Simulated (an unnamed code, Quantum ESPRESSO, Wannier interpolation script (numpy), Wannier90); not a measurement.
# Do two codes agree on the Hall response of GaFe3?, part 2 of 2

The same cell of GaFe3 goes through two programs. Which numbers are robust?

unnamed code, and Quantum ESPRESSO with Wannier90; PBE, plane waves, spinors with spin–orbit coupling; Wannier interpolation.

So far. Step 4 (Berry-phase sums): On the meshes from coarse to fine the spin Hall component z:xy at 300 K reads -419, -417 and -417 (hbar/e) S/cm. The last step changes it by under 1 %, so at the Fermi energy the sum has settled for this model. Step 5 (SCF on spinors, Quantum ESPRESSO): The run ends ferromagnetic, in the typed pattern.

## 6. Non-self-consistent run

Level of this step: PBE plane-wave DFT on spinors with spin-orbit coupling, PseudoDojo norm-conserving fully relativistic potentials (Quantum ESPRESSO).

This interface needs every point of a uniform mesh, without symmetry, and many empty states for the outer window.

nscf.in reads:

```
&control
  calculation = 'nscf', prefix = 'w', outdir = './tmp', pseudo_dir = './pseudo', verbosity = 'low'
/
&system
  ibrav = 0, nat = 4, ntyp = 2
  ecutwfc = 77
  occupations = 'smearing', smearing = 'fd', degauss = 0.003675
  nbnd = 160
  noncolin = .true., lspinorb = .true.
  starting_magnetization(2) = 0.262, angle1(2) = 0.0000, angle2(2) = 0.0000
  nosym = .true., noinv = .true.
/
&electrons
  conv_thr = 1e-09, mixing_beta = 0.4, mixing_mode = 'plain', electron_maxstep = 100, diago_full_acc = .true.
/
CELL_PARAMETERS angstrom
 0.00000000 2.89159400 2.89159400
 2.89159400 0.00000000 2.89159400
 2.89159400 2.89159400 0.00000000
ATOMIC_SPECIES
 Ga 1.0 Ga.upf
 Fe 1.0 Fe.upf
ATOMIC_POSITIONS crystal
 Ga 0.00000000 0.00000000 0.00000000
 Fe 0.50000000 0.50000000 0.50000000
 Fe 0.75000000 0.75000000 0.75000000
 Fe 0.25000000 0.25000000 0.25000000
K_POINTS crystal
64
 0.0000000000 0.0000000000 0.0000000000 0.01562500
 0.0000000000 0.0000000000 0.2500000000 0.01562500
 0.0000000000 0.0000000000 0.5000000000 0.01562500
 ... (the rest of the uniform mesh)
```

Started as:

```bash
$ OMP_NUM_THREADS=1 mpirun -n 8 pw.x -nk 8 -in nscf.in > nscf.out
```

What it wrote:

```text
[excerpt: banner, timings and solver notes left out]
[banner, memory and clock lines left out]
     bravais-lattice index     =            0
     lattice parameter (alat)  =       7.7277  a.u.
     unit-cell volume          =     326.3161 (a.u.)^3
     number of atoms/cell      =            4
     number of atomic types    =            2
     number of electrons       =        61.00
     number of Kohn-Sham states=          160
     kinetic-energy cutoff     =      77.0000  Ry
     charge density cutoff     =     308.0000  Ry
[...]
50.3081  50.4376  50.4478  50.5522  52.2748  52.8256  52.9034  52.9521
    53.1869  53.2388  53.5430  53.6904  53.7693  53.7883  54.1112  54.1800
    56.1237  56.4510  56.6530  56.6811  56.9852  57.0175  57.7201  58.0647
    58.4562  58.4852  58.7266  58.7554  61.3444  61.3763  61.4291  61.5694
    61.7610  61.7672  61.7921  61.8191  62.2262  62.2282  63.0045  63.1417
     the Fermi energy is    17.6447 ev
     (compare with:    17.6816 eV, computed in scf)
     XML data file, pseudopotentials, collected wavefunctions
```

## 7. Overlaps, projections and spin matrices

Overlaps between neighbouring points give spreads and the position operator; the spin matrices serve the spin current.

pw2wan.in reads:

```
&inputpp
  outdir = './tmp', prefix = 'w', seedname = 'w'
  write_mmn = .true., write_amn = .true., write_spn = .true., spn_formatted = .true.
/
```

Started as:

```bash
$ OMP_NUM_THREADS=1 mpirun -n 8 pw2wannier90.x -in pw2wan.in > pw2wannier90.out
```

What it wrote:

```text
[excerpt: banner, timings and solver notes left out]
[banner, memory and clock lines left out]
     Reading nscf_save data
     ./tmp/w.save/
     IMPORTANT: XC functional enforced from input :
     Exchange-correlation= PBE
                           (   1   4   3   4   0   0   0)
     Any further DFT definition will be discarded
     Please, verify this is what you really want
     Reading collected, re-writing distributed wavefunctions
      Spin CASE ( non-collinear )
  Wannier mode is: standalone
  -----------------
  *** Reading nnkp
  -----------------
[...]
0.000000    0.000000    0.000000  1  1  1    1.000000
[... cut ...]
  *** Compute  A projections
  Number of local k points =       64
  AMN calculated
  ---------------
  *** Compute  M
  ---------------
  Number of local k points =       64
  MMN calculated
  ------------------
  *** Compute  Spin
  ------------------
  Number of local k points =       64
  SPIN calculated
  *** Orbital terms are not computed
  *** SHC terms are not computed
  ----------------
  *** Write bands
  ----------------
  *** Plot info is not printed
  *** Parity info is not printed
  ------------
  *** Stop pp
  ------------
     Internal routines:
     Internal routines:
```

## 8. Wannier90

The subspace is chosen for smoothness across the zone with the frozen states kept; with no localisation steps the functions are the projections of the trial orbitals on that subspace.

w.win reads:

```
num_wann = 62
num_bands = 126
exclude_bands = 1-34
dis_win_max = 61.48
dis_froz_max = 20.68
dis_num_iter = 40
dis_conv_tol = 1e-7
dis_mix_ratio = 0.8
num_iter = 0
conv_tol = 1e-6
conv_window = 4
num_print_cycles = 50
guiding_centres = true
spinors = true
spn_formatted = true
write_u_matrices = true
begin projections
f=0.000000,0.000000,0.000000:s;p
f=0.500000,0.500000,0.500000:s;p;d
f=0.750000,0.750000,0.750000:s;p;d
f=0.250000,0.250000,0.250000:s;p;d
end projections
begin unit_cell_cart
ang
 0.00000000 2.89159400 2.89159400
 2.89159400 0.00000000 2.89159400
 2.89159400 2.89159400 0.00000000
end unit_cell_cart
begin atoms_frac
Ga 0.00000000 0.00000000 0.00000000
Fe 0.50000000 0.50000000 0.50000000
Fe 0.75000000 0.75000000 0.75000000
Fe 0.25000000 0.25000000 0.25000000
end atoms_frac
mp_grid = 4 4 4
begin kpoints
 0.0000000000 0.0000000000 0.0000000000
 0.0000000000 0.0000000000 0.2500000000
 0.0000000000 0.0000000000 0.5000000000
 ... (the rest of the uniform mesh)
end kpoints
```

Started as:

```bash
$ OMP_NUM_THREADS=1 mpirun -n 8 wannier90.x w > wannier90.out
```

What it wrote:

```text
[excerpt: banners, tables of k-points and intermediate centres left out]
                                    SYSTEM
                                    ------
                              Lattice Vectors (Ang)
                    a_1     0.000000   2.891594   2.891594
                    a_2     2.891594   0.000000   2.891594
                    a_3     2.891594   2.891594   0.000000
                   Unit Cell Volume:      48.35506  (Ang^3)
                        Reciprocal-Space Vectors (Ang^-1)
                    b_1    -1.086457   1.086457   1.086457
[...]
 All done: wannier90 exiting
```

Wannier90's subspace iteration was stopped at its cap, which is common practice; the check of the interpolation is the first test of the model.

Numbers from this step:

* gauge-invariant spread: 38.61 Å²
* diagonal spread: 7.06e-4 Å²
* off-diagonal spread: 30.76 Å²
* total spread: 69.36 Å²

Interpolated by postw90 (geninterp) along a path through the zone, the model misses the run's bands near the Fermi energy by 11 meV r.m.s. (149 meV at most).

## 9. Interpolation on dense meshes

The same sums are made on Wannier90's model.

A script takes Wannier90's subspace and gauge as they are, with no iterations of its own, and reads the exact spin matrices. Pairs of states closer than 0.02 eV are damped in the spin and orbital sums (the key broadening serves the optics alone). Meshes are rounded to multiples of the Wannier mesh, and the results are averaged over the point group, which imposes its zeros and equalities. The key l_leaves_out drops the listed p shells from the orbital operator. Vectors are given as (σ_yz, σ_zx, σ_xy). The axis is that of the majority spin, which the programs print as a positive magnetization (up less down electrons); the magnetic moment of electrons points against their spin, so papers that count along it give the other sign.

berry.in reads:

```
seed = w
model = wannier90
reduce_mesh = true
fermi_energy = 17.68163
temperature = 300
threads = 8
electrons = 27
moments = -0.000 0.000 -0.079  0.000 0.000 2.481  0.000 -0.000 2.199  0.000 -0.000 2.199
meshes = 28 28 28  64 64 64  96 96 96
outer_window = 7.12 61.48
frozen_window = 7.12 20.68
l_leaves_out = 4 7 10  # p shells of the metals
broadening = 0.2
plane = -0.0 -0.5 -0.5  0 1 0  0 0 1
plane_points = 61
node_window = 0.2
node_mesh = 10
```

Started as:

```bash
$ python berry.py berry.in
```

What it wrote:

```text
Wannier interpolation of Berry-phase quantities

 bands 126, functions 62, k-points 64 (4 4 4), neighbours 8
 states in the outer window: 110 to 125; frozen: 32 to 38
 subspace: Omega_I = 38.6065 A^2 [...]; least singular value of the projections 2.69e-01; [...]; share on the trial orbitals 0.9801
 total spread 69.3644 A^2
   n      centre (A)                     spread (A^2)
   1    0.0000    0.0000    0.0000     1.3147
   2    0.0000    0.0000    0.0000     1.2968
   3    0.0000    0.0000    0.0000     1.3451
   4    0.0000    0.0000    0.0000     1.3268
   5    0.0000    0.0000    0.0000     1.3451
   6    0.0000    0.0000    0.0000     1.3268
[...]
sums are averaged over 16 operations of the point group (8 with time reversal)
 Fermi level of the model for 27 electrons at 300 K: 17.6467 eV (-35 meV from the typed one)
 model ready after 26 s

 anomalous Hall conductivity at the Fermi level (S/cm)
   mesh            T = 0: yz          zx          xy    |  T: yz          zx          xy       seconds   points summed
   28   28   28          0.0         0.0     -1333.1  |         0.0         0.0     -1129.6      35.0     21952
   64   64   64          0.0         0.0     -1388.3  |         0.0         0.0     -1115.7      35.9     22336
   96   96   96          0.0         0.0     -1531.9  |         0.0         0.0     -1147.9     105.4     68032
 mesh 28 28 28: spin Hall z:xy x:yz y:zx    -422.4     -24.2      34.3; orbital    1746.0    1723.2    1694.9; Nernst   0.000   0.000   1.208
 mesh 64 64 64: spin Hall z:xy x:yz y:zx    -423.9     -24.7      23.6; orbital    1749.1    1724.5    1692.8; Nernst   0.000   0.000   1.468
 mesh 96 96 96: spin Hall z:xy x:yz y:zx    -422.8     -24.1      23.1; orbital    1749.5    1724.7    1693.7; Nernst   0.000   0.000   1.091
 largest part removed by the averaging on the shifted mesh 28 28 28 (noise of model and mesh): ahc 15, shc 18, ohc 16

 at the Fermi level, T = 300 K: states below 27.000, density of states 4.563 /eV a cell
 anomalous Nernst conductivity yz zx xy (A/(m K)):     0.000     0.000     1.091
 plasma energies xx yy zz (eV):    4.892    4.892    4.875
 spin moment of the model (muB):    0.000    0.000    6.648
 orbital moment about the atoms (muB):   0.0000   0.0000   0.2550
 spin Hall conductivity ((hbar/e) S/cm); rows current, columns field
   x         0.0        0.0        0.0
             0.0        0.0      -24.1
             0.0      -23.1        0.0
   y         0.0        0.0       24.1
             0.0        0.0        0.0
            23.1        0.0        0.0
   z         0.0     -422.8        0.0
           422.8        0.0        0.0
             0.0        0.0        0.0
 orbital (atom-centred) Hall conductivity ((hbar/e) S/cm); rows current, columns field
   x         0.0        0.0        0.0
             0.0        0.0     1724.7
             0.0    -1693.7        0.0
   y         0.0        0.0    -1724.7
             0.0        0.0        0.0
          1693.7        0.0        0.0
   z         0.0     1749.5        0.0
         -1749.5        0.0        0.0
             0.0        0.0        0.0
[...]
curvature map on 61 x 61 points: largest |Omega| x y z (A^2)     2049.4     1233.9     1234.7

 touching points of neighbouring bands within 0.2 eV: 40 found (25 s; the search isn't exhaustive)
    k (fractional)              lower band  E-EF (eV)  Chern number
   0.3185   0.0113   0.3298       26       0.099 line or unresolved
   0.0113   0.3184   0.3298       26       0.099 line or unresolved
   0.3133   0.2995  -0.3872       27      -0.118 line or unresolved
   0.4091   0.4090   0.0000       27       0.000 line or unresolved
   0.0020   0.4131   0.4151       29      -0.007 line or unresolved
   0.4131   0.0020   0.4151       29      -0.007 line or unresolved
   0.1211   0.4049  -0.4740       26      -0.161 line or unresolved
   0.4049   0.1211  -0.4740       26      -0.161 line or unresolved
   0.3408   0.1183  -0.2225       27      -0.044 line or unresolved
   0.1183   0.3408  -0.2225       27      -0.044 line or unresolved
   0.0489   0.4827  -0.4684       29      -0.056 line or unresolved
   0.4827   0.0489  -0.4684       29      -0.056 line or unresolved
  -0.3757   0.1422  -0.4023       28      -0.161 line or unresolved
   0.1422  -0.3757  -0.4023       28      -0.161 line or unresolved
   0.4369  -0.1585   0.0000       27      -0.039 line or unresolved
  -0.1585   0.4369   0.0000       27      -0.039 line or unresolved
  -0.0689   0.4047   0.3628       29      -0.030 line or unresolved
   0.4047  -0.0689   0.3628       29      -0.030 line or unresolved
   0.4317   0.4317   0.0344       29      -0.008 line or unresolved
   0.4008  -0.0671   0.3337       26      -0.079 line or unresolved
  -0.0671   0.4008   0.3337       26      -0.079 line or unresolved
  -0.2371  -0.4407   0.0000       27      -0.015 line or unresolved
  -0.4407  -0.2371   0.0000       27      -0.015 line or unresolved
  -0.3888   0.1014  -0.2874       29       0.194 line or unresolved
   0.1014  -0.3888  -0.2874       29       0.194 line or unresolved
   0.4136   0.0766   0.4902       29      -0.017 line or unresolved
   0.0766   0.4136   0.4902       29      -0.017 line or unresolved
  -0.2881  -0.2881   0.4115       26      -0.135 line or unresolved
   0.4132   0.0117   0.4249       29      -0.008 line or unresolved
   0.0117   0.4132   0.4249       29      -0.008 line or unresolved
   0.3460   0.4427  -0.0967       29      -0.092 line or unresolved
   0.4427   0.3460  -0.0967       29      -0.092 line or unresolved
   0.2371   0.2371  -0.2035       27      -0.015 line or unresolved
   0.3205   0.2929  -0.3866       27      -0.121 line or unresolved
  -0.1052   0.4303   0.3250       27      -0.165 line or unresolved
   0.4303  -0.1052   0.3250       27      -0.165 line or unresolved
  -0.3915   0.0219  -0.4135       29      -0.012 line or unresolved
   0.0219  -0.3915  -0.4135       29      -0.012 line or unresolved
   0.1585  -0.4369   0.0000       27      -0.039 line or unresolved
  -0.4369   0.1585   0.0000       27      -0.039 line or unresolved

 done after 249 s
```

Run time: 4.2 min. Hardware: 8 threads; peak memory 0.94 GiB.

Counting electrons on the dense mesh moves the Fermi energy by -35 meV from the typed one; the mesh and smearing of the self-consistent run and the miss of the model all enter. All sums of the script use the moved value.

The model follows the run's bands within 1.5 eV of the Fermi energy to 11 meV r.m.s. and 149 meV at worst, inside the 50 and 400 meV that were set as limits.

On the meshes from coarse to fine the Hall conductivity along the spin axis at 300 K reads -1130, -1116 and -1148 S/cm. The last step changes it by about 3 %, so at the Fermi energy the sum has settled for this model.

On the meshes from coarse to fine the spin Hall component z:xy at 300 K reads -422, -424 and -423 (hbar/e) S/cm. The last step changes it by under 1 %, so at the Fermi energy the sum has settled for this model.

## 10. The two chains compared

Potentials: norm-conserving in the unnamed code, norm-conserving in Quantum ESPRESSO (the same PseudoDojo files). Cutoffs 860 and 1047.6 eV, self-consistent meshes 5×5×5 and 6×6×6, smearing 0.05 and 0.05 eV.

| quantity | unnamed code | Quantum ESPRESSO |
| --- | --- | --- |
| Hall conductivity along the spin axis (S/cm) | -1093 | -1148 |
| spin Hall conductivity ((hbar/e) S/cm) | -417 | -423 |
| miss along the path near the Fermi energy, r.m.s. (eV) | 0.008556 | 0.0114 |

The runs together. Anomalous Hall conductivity against shift of the Fermi energy, zero at the neutral filling:

| shift of the Fermi energy (eV) | unnamed code (S/cm) | Quantum ESPRESSO (S/cm) |
| --- | --- | --- |
| -1.50 | -464 | -412 |
| -1.35 | -208 | -235 |
| -1.20 | -230 | -285 |
| -1.05 | -128 | -96.6 |
| -0.95 | -100 | -194 |
| -0.80 | -605 | -730 |
| -0.65 | -1429 | -1561 |
| -0.50 | -610 | -518 |
| -0.35 | -834 | -818 |
| -0.20 | -267 | -165 |
| -0.05 | -837 | -922 |
| 0.00 | -1093 | -1148 |
| 0.05 | -1041 | -1071 |
| 0.20 | -443 | -435 |
| 0.35 | -409 | -386 |
| 0.50 | -70.1 | -70.9 |
| 0.65 | -140 | -38.6 |
| 0.80 | -38.9 | -42.8 |
| 0.95 | -36.4 | -42 |
| 1.05 | -55.3 | -75.9 |
| 1.20 | -0.9 | -7.6 |
| 1.35 | 535 | 505 |
| 1.50 | 1090 | 934 |

## 11. A check by hand

The volume an atom is 12.09 Å³, and its cube root, d = 2.30 Å, serves as a length scale. One conductance quantum over that length gives (e²/h)/d = 3.874×10⁻⁵ S / 2.30×10⁻⁸ cm = 1684 S/cm. The computed -1148 S/cm is -0.68 of that. For a sample with a resistivity of 50 μΩ cm (σ = 2×10⁴ S/cm, a value assumed for the example) the Hall angle would be -1148/20000 = -5.7 %.

## 12. Results

```
Hall conductivity along the spin axis, unnamed          : -1093 S/cm
Hall conductivity along the spin axis, Quantum ESPRESSO : -1148 S/cm
spin Hall conductivity, unnamed                         : -417 (hbar/e) S/cm
spin Hall conductivity, Quantum ESPRESSO                : -423 (hbar/e) S/cm
```

The Hall conductivities, -1093 and -1148, differ by 4.8 % of the larger. The spin Hall conductivities, -417 and -423, differ by 1.4 % of the larger. A shift of the Fermi energy by ±0.1 eV moves the largest component of the unnamed-code model between -1093 and -507 S/cm, so doping, disorder or another functional can change it much. Leaving out the off-diagonal position elements (the tight-binding limit) moves the Hall vector by 0.20 %. The Nernst value follows the slope of the Hall curve: the Mott formula on that slope gives 1.5 A/(m K) against 1.6 from the full integral. Over the scan the two curves (xy) lie furthest apart at a shift of -0.55 eV (-902 against -684), which is 14 % of the larger curve's peak. Both models are summed by one script on like meshes, so this tests the states and the Wannier functions, not the sum. The spin operators differ too: projected for the unnamed code, exact for Quantum ESPRESSO. postw90, at 0 K, on coarse meshes and at the typed Fermi energy (+35 meV from the one used above), gives a Hall vector of (9, 9, -1045) S/cm on 20×20×20 and a spin Hall component z:xy of -437 on 20×20×20; sums at 0 K on such meshes scatter, so these are rough checks. The self-consistent runs give net moments of 6.48 and 6.60 μB a cell. In the results only the spin Hall component with the spin along the moments is given; where spin–orbit splittings are small, it also hangs on the damping of close pairs (0.02 eV here). Only the intrinsic part is computed; wherever there are carriers, scattering adds side-jump and skew parts of either sign. The typed magnetic state was kept.

Computed beside measured (sizes) at 200 K:

| run | computed (A/(m K)) | measured | ratio |
| --- | --- | --- | --- |
| unnamed code | 1.42 | 5.2 | 0.27 |
| Quantum ESPRESSO | 0.81 | 5.2 | 0.16 |

**Verdict.** The last run gives 0.16 of the measured value, a clear miss. The computed Nernst values are in doubt, as told above, and sizes hide their signs. Measured values hold side-jump and skew-scattering parts, disorder and temperature, and differ between samples; the intrinsic part is sensitive to where the functional puts states near the Fermi energy.

[Logs and program files are shortened in this print: banners, set-up blocks, solver, clock and traceback lines can be left out without a mark of their own.]

[Logs are printed without paths, hosts, clocks, repeated set-up lines and the standing remarks that a program may print on its own settings, such as how far it seeks lower states.]

[Hosts, paths, dates, database ids (printed as entryN), source tags and the programs' standing remarks are cut or masked in the printed files.]

[Where a cell is said to come from a database of computed structures, the database is the Materials Project.]

[Lattice constants of own cells that a recipe calls measured were typed without a cited source.]

[This study's Quantum ESPRESSO runs used version 7.5.]
